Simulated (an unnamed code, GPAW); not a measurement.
# Second-order optical response of InS3I (model structure)

Aim: the second-order susceptibility of InS3I (model structure), which has no centre of inversion. The structure is a model built here, which may or may not match a known phase. It was built so: All O replaced by S and Tl replaced by In in the R3m structure of TlIO3. The cell is first relaxed with the unnamed code.

Program: GPAW 26.7.0. Level of theory: DFT, revPBE, plane-wave PAW (GPAW data sets), scalar-relativistic, independent-particle second-harmonic generation. Results are calculated unless marked as measured.

This is a report of a sequence of runs, with most program output left out.

**1. The starting structure**

It takes space group R3m (No. 160, trigonal). The conventional cell has a = 7.643 Å, b = 7.643 Å, c = 9.662 Å, α = 90.00°, β = 90.00°, γ = 120.00°. Nearest to I lie 3 S at 2.21 Å. Nearest to In lie 3 S at 3.57 Å. Nearest to S lie 1 I at 2.21 Å. All O replaced by S and Tl replaced by In in the R3m structure of TlIO3. Farther neighbours and most contacts between anions are not listed.

**2. Relaxation**

The structure was built or cut out here, so it is relaxed before any spectrum is computed.

This step: DFT, revPBE, plane-wave PAW, default files, scalar-relativistic, relaxation (unnamed code).

input.yaml

```yaml
crystal:
  lattice:
    - [3.82147996, 2.20633249, 3.22067733]
    - [-3.82147996, 2.20633249, 3.22067733]
    - [0.0, -4.41266497, 3.22067733]
  atoms:
    - { symbol: I, position: [0.50186733, 0.50186733, 0.50186733] }
    - { symbol: In, position: [0.00875085, 0.00875085, 0.00875085] }
    - { symbol: S, position: [0.46189709, 0.46189709, 0.90328765] }
    - { symbol: S, position: [0.46189709, 0.90328765, 0.46189709] }
    - { symbol: S, position: [0.90328765, 0.46189709, 0.46189709] }
kpoints:
  mp_grid: { grid: [4, 4, 4] }
scf:
  occupations: { method: fermi_dirac, width: 0.05 }
hamiltonian:
  xc: revpbe
output:
  forces: true
  stress: true
  write_density: true
  write_potential: true
  elf: true
  volumetric_format: npy
relax:
  f_tol: 0.02
  max_steps: 50
  cell: {}
```

Launch:

```sh
$ dft run input.yaml --threads 1 --pin off --max-ram 4096MiB --backend cpu --events-out ev --progress --plain --runs-dir out
```

Elapsed: 82 s, on 1 thread of Arm Neoverse V2, shared host; peak memory 0.41 GiB.

Relaxation path:

```
step  energy less that of the first step (eV)  largest force component (eV/Å)  pressure (GPa)  volume (Å³)
   1                                   0.0000                          2.5092            5.73       162.93
   2                                  -0.6699                          0.1681            0.09       168.99
   3                                  -0.7668                          0.1849           -0.06       171.14
   4                                  -0.8754                          0.0984            0.26       169.80
   5                                  -0.9274                          0.0871            0.48       171.36
   6                                  -0.9413                          0.0658            0.01       176.34
   7                                  -0.9422                          0.0118            0.00       176.25
  8*                                  -0.9553                          0.0124            0.15       176.25
   9                                  -0.9623                          0.0334            0.11       179.21
  10                                  -0.9669                          0.0042            0.05       184.83
  11                                  -0.9672                          0.0374           -0.04       187.33
  12                                  -0.9674                          0.0027            0.01       189.16
 13*                                  -0.9683                          0.0026            0.01       189.16
```

Relaxation steps marked * repeat the geometry before them on a plane-wave basis chosen anew for their cell, so energy and pressure can jump there.

Forces are held to the 6 operations that the run works with; a distortion that breaks them can't arise in this run.

```
     cell as run  before  after   change
           a (Å)   5.463  5.868   +7.4 %
           b (Å)   5.463  5.868   +7.4 %
           c (Å)   5.463  5.868   +7.4 %
           α (°)   88.78  77.31  -12.9 %
           β (°)   88.78  77.31  -12.9 %
           γ (°)   88.78  77.31  -12.9 %
volume (Å³/atom)   32.59  37.83  +16.1 %
```

The atoms that moved most (Å, as changes of fractional coordinates times the final cell):

```
atom      dx      dy      dz  length
 In2   0.000   0.000   0.628   0.628
  S4  -0.283   0.163  -0.271   0.424
  S5   0.283   0.163  -0.271   0.424
  S3   0.000  -0.327  -0.271   0.424
  I1   0.000   0.000   0.185   0.185
```

Final coordinates:

```xyz
5
Lattice="3.6652 2.1161 4.0647 -3.6652 2.1161 4.0647 0.0000 -4.2322 4.0647" Properties=species:S:1:pos:R:3 pbc="T T T"
I     0.0000    0.0000    6.3051
In    0.0000    0.0000    0.7344
S     0.0000   -2.1947    7.1555
S    -1.9007    1.0974    7.1555
S     1.9007    1.0974    7.1555
```

The relaxation ends with a largest force component of 0.0026 eV/Å and a pressure of 0.01 GPa.

**3. Ground state**

First the ground state: is it a metal or has it a gap?

This step: DFT, revPBE, plane-wave PAW (GPAW data sets), scalar-relativistic, ground state (GPAW 26.7.0).

gs.py

```python
from ase import Atoms
from ase.dft.bandgap import bandgap
from gpaw import GPAW, PW, FermiDirac

atoms = Atoms(['I', 'In', 'S', 'S', 'S'],
              cell=[[3.66521789, 2.11611454, 4.06470124],
                    [-3.66521789, 2.11611454, 4.06470124],
                    [0.00000000, -4.23222907, 4.06470124]],
              scaled_positions=[[0.51706163, 0.51706163, 0.51706163],
                                [0.06022849, 0.06022849, 0.06022849],
                                [0.41394422, 0.41394422, 0.93252146],
                                [0.41394422, 0.93252146, 0.41394422],
                                [0.93252146, 0.41394422, 0.41394422]],
              pbc=[True, True, True])
atoms.calc = GPAW(mode=PW(400), xc='revPBE', kpts={'size': (4, 4, 4), 'gamma': True},
                  occupations=FermiDirac(0.05), maxiter=150, txt='gs.txt')
print('energy (eV)', atoms.get_potential_energy())
print('Fermi level (eV)', atoms.calc.get_fermi_level())
print('valence electrons', atoms.calc.get_number_of_electrons())
print('gap (eV)', bandgap(atoms.calc, output=None)[0])
print('direct gap (eV)', bandgap(atoms.calc, direct=True, output=None)[0])
atoms.calc.write('gs.gpw')
```

Launch:

```sh
$ OMP_NUM_THREADS=1 python gs.py
```

This step gave:

```
energy                 : -12.70 eV
Fermi energy           : 1.599 eV
gap on the k-mesh      : 0.7055 eV
direct gap on the mesh : 0.7325 eV
electrons              : 38
```

There is a gap, 0.71 eV on this mesh (points off the mesh can give less).

**4. Momentum matrix elements**

First the matrix elements, on the mesh without point-group folding.

This step: DFT, revPBE, plane-wave PAW (GPAW data sets), scalar-relativistic, bands at fixed density, momentum matrix elements (GPAW 26.7.0).

nlo.py

```python
from ase.dft.bandgap import bandgap
from gpaw import GPAW, FermiDirac
from gpaw.nlopt.matrixel import make_nlodata

calc = GPAW('gs.gpw').fixed_density(kpts={'size': (4, 4, 4), 'gamma': True}, nbands=44, convergence={'bands': 38},
                                    occupations=FermiDirac(0.001), symmetry={'point_group': False, 'time_reversal': True}, txt='nlo.txt')
print('gap (eV)', bandgap(calc, output=None)[0])
print('direct gap (eV)', bandgap(calc, direct=True, output=None)[0])
calc.write('nlo.gpw', mode='all')
make_nlodata('nlo.gpw', ni=7, nf=38).write('mml.npz')
```

Launch:

```sh
$ OMP_NUM_THREADS=1 python nlo.py
```

**5. Second-harmonic generation**

The second-order response, which needs sums over three bands.

This step: DFT, revPBE, plane-wave PAW (GPAW data sets), scalar-relativistic, independent-particle second-harmonic generation (GPAW 26.7.0).

shg.py

```python
import numpy as np
from gpaw.mpi import world
from gpaw.nlopt.basic import NLOData
from gpaw.nlopt.shg import get_shg

nlodata = NLOData.load('mml.npz', comm=world)
w = np.linspace(0.05, 6, 121)
for pol in ['xxy', 'xxz', 'zxx', 'zzz']:
    x = get_shg(nlodata, freqs=w, eta=0.1, pol=pol, eshift=0.5, gauge='lg', out_name=f'shg_{pol}.npy')
    np.savetxt(f'shg_{pol}.txt', np.c_[w, x[1].real * 1e12, x[1].imag * 1e12], fmt='%.5g', header='eV, Re and Im chi(2) in pm/V')
```

Launch:

```sh
$ OMP_NUM_THREADS=1 python shg.py
```

Numbers from this step:

* largest chi(2) component at low energy: 331.2 pm/V
* largest chi(2) at a resonance: 1396 pm/V

Sum at mesh points, not converged in k. The |χ(2)(−2ω;ω,ω)| by pump photon energy:

```
pump photon energy (eV)  xxy (pm/V)  xxz (pm/V)  zxx (pm/V)  zzz (pm/V)
                   0.25         138        91.2         364         216
                   0.50         164        98.4         517         307
                   0.75         259         168        1209         681
                   1.00         410         374         933         578
                   1.25         259        53.4         264         318
                   1.50         162         284         110         345
                   1.75         354         318         210         264
                   2.00         240         178         278         102
                   2.25         268         204        62.7         160
                   2.50         228         166        66.6         109
                   2.75         264         166         229         161
                   3.00        78.0        78.4        93.0         186
                   3.25         228        46.7        88.7         178
                   3.50         257        37.3        59.1         170
                   3.75         193        16.1         127         232
                   4.00         150        31.7         123         175
                   4.25         203        87.4         172         168
                   4.50         170        92.4        80.8         148
                   4.75        88.7        49.2        59.1        94.5
                   5.00        80.8        41.3        64.5        53.8
                   5.25        40.8        63.1        45.5        77.3
                   5.50        11.0        48.2        46.0        60.9
                   5.75        21.9        57.3        50.9        65.2
                   6.00        24.3        49.3        37.9        53.7
```

**6. Scissors in SHG of 1.5 eV**

The gap is opened by hand; the transitions move up and the static response falls.

shg.py

```python
import numpy as np
from gpaw.mpi import world
from gpaw.nlopt.basic import NLOData
from gpaw.nlopt.shg import get_shg

nlodata = NLOData.load('mml.npz', comm=world)
w = np.linspace(0.05, 6, 121)
for pol in ['xxy', 'xxz']:
    x = get_shg(nlodata, freqs=w, eta=0.1, pol=pol, eshift=1.5, gauge='lg', out_name=f'shg_{pol}.npy')
    np.savetxt(f'shg_{pol}.txt', np.c_[w, x[1].real * 1e12, x[1].imag * 1e12], fmt='%.5g', header='eV, Re and Im chi(2) in pm/V')
```

Launch:

```sh
$ OMP_NUM_THREADS=1 python shg.py
```

Read-outs, printed or worked out from the files:

* largest chi(2) component at low energy: 66.39 pm/V
* largest chi(2) at a resonance: 387.5 pm/V

Sum at mesh points, not converged in k. The |χ(2)(−2ω;ω,ω)| by pump photon energy:

```
pump photon energy (eV)  xxy (pm/V)  xxz (pm/V)
                    0.2        67.4        40.4
                    0.4        70.9        41.6
                    0.6        77.5        43.5
                    0.8        88.9        46.4
                    1.0         109        49.7
                    1.2         152        64.5
                    1.4         265         179
                    1.6         215         140
                    1.8         184        28.2
                    2.0         117        66.0
                    2.2         243         112
                    2.4         262         148
                    2.6         334         333
                    2.8         365         313
                    3.0         260         229
                    3.2         105         174
                    3.4        48.8         140
                    3.6         172        72.1
                    3.8         150        84.3
                    4.0         267        25.4
                    4.2        77.5        32.2
                    4.4         346        33.6
                    4.6         229        23.5
                    4.8         148        66.9
                    5.0         105        65.3
                    5.2        68.6        50.4
                    5.4        81.8        32.9
                    5.6        45.9        31.1
                    5.8        23.4        33.2
                    6.0        23.2        55.1
```

The low-energy χ(2) xxy goes from 131 to 66.4 pm/V.

**7. Results**

- largest chi(2) component at low energy (second-harmonic generation, zxx, scissors 0.5 eV): 331 pm/V
- largest chi(2) component at low energy (scissors in SHG of 1.5 eV, xxy): 66.4 pm/V

In words: χ(2) at low energy, read on the largest component that both runs hold, moves in “scissors in SHG of 1.5 eV” (-49 %). The largest component at low energy is 331 pm/V with a scissors shift of 0.5 eV; the highest resonance of the components run reaches 1396 pm/V on the program's fine grid, a height that hangs on mesh and broadening. Heights and fine structure depend on the k-mesh and the broadening typed. These are independent-particle sums without local fields or excitons; the scissors shift is typed, and χ(2) falls as the gap grows. Far below the gap xxz and zxx should agree (Kleinman symmetry); they don't here, so these values are doubtful. Spin-orbit coupling is left out although heavy atoms are present. Second-order sums converge slowly in k, and this mesh is coarse, so single components can be off by a large factor. Besides steps told in other documents, this task had 1 run with a known fault of program or setting; those not told in a step above aren't shown.

[Machine, clock and banner lines and Python warnings are left out of the logs.]

[Logs are printed without paths, hosts, clocks, repeated set-up lines and the standing remarks that a program may print on its own settings, such as how far it seeks lower states.]

[Hosts, paths, dates, database ids (printed as entryN), source tags and the programs' standing remarks are cut or masked in the printed files.]
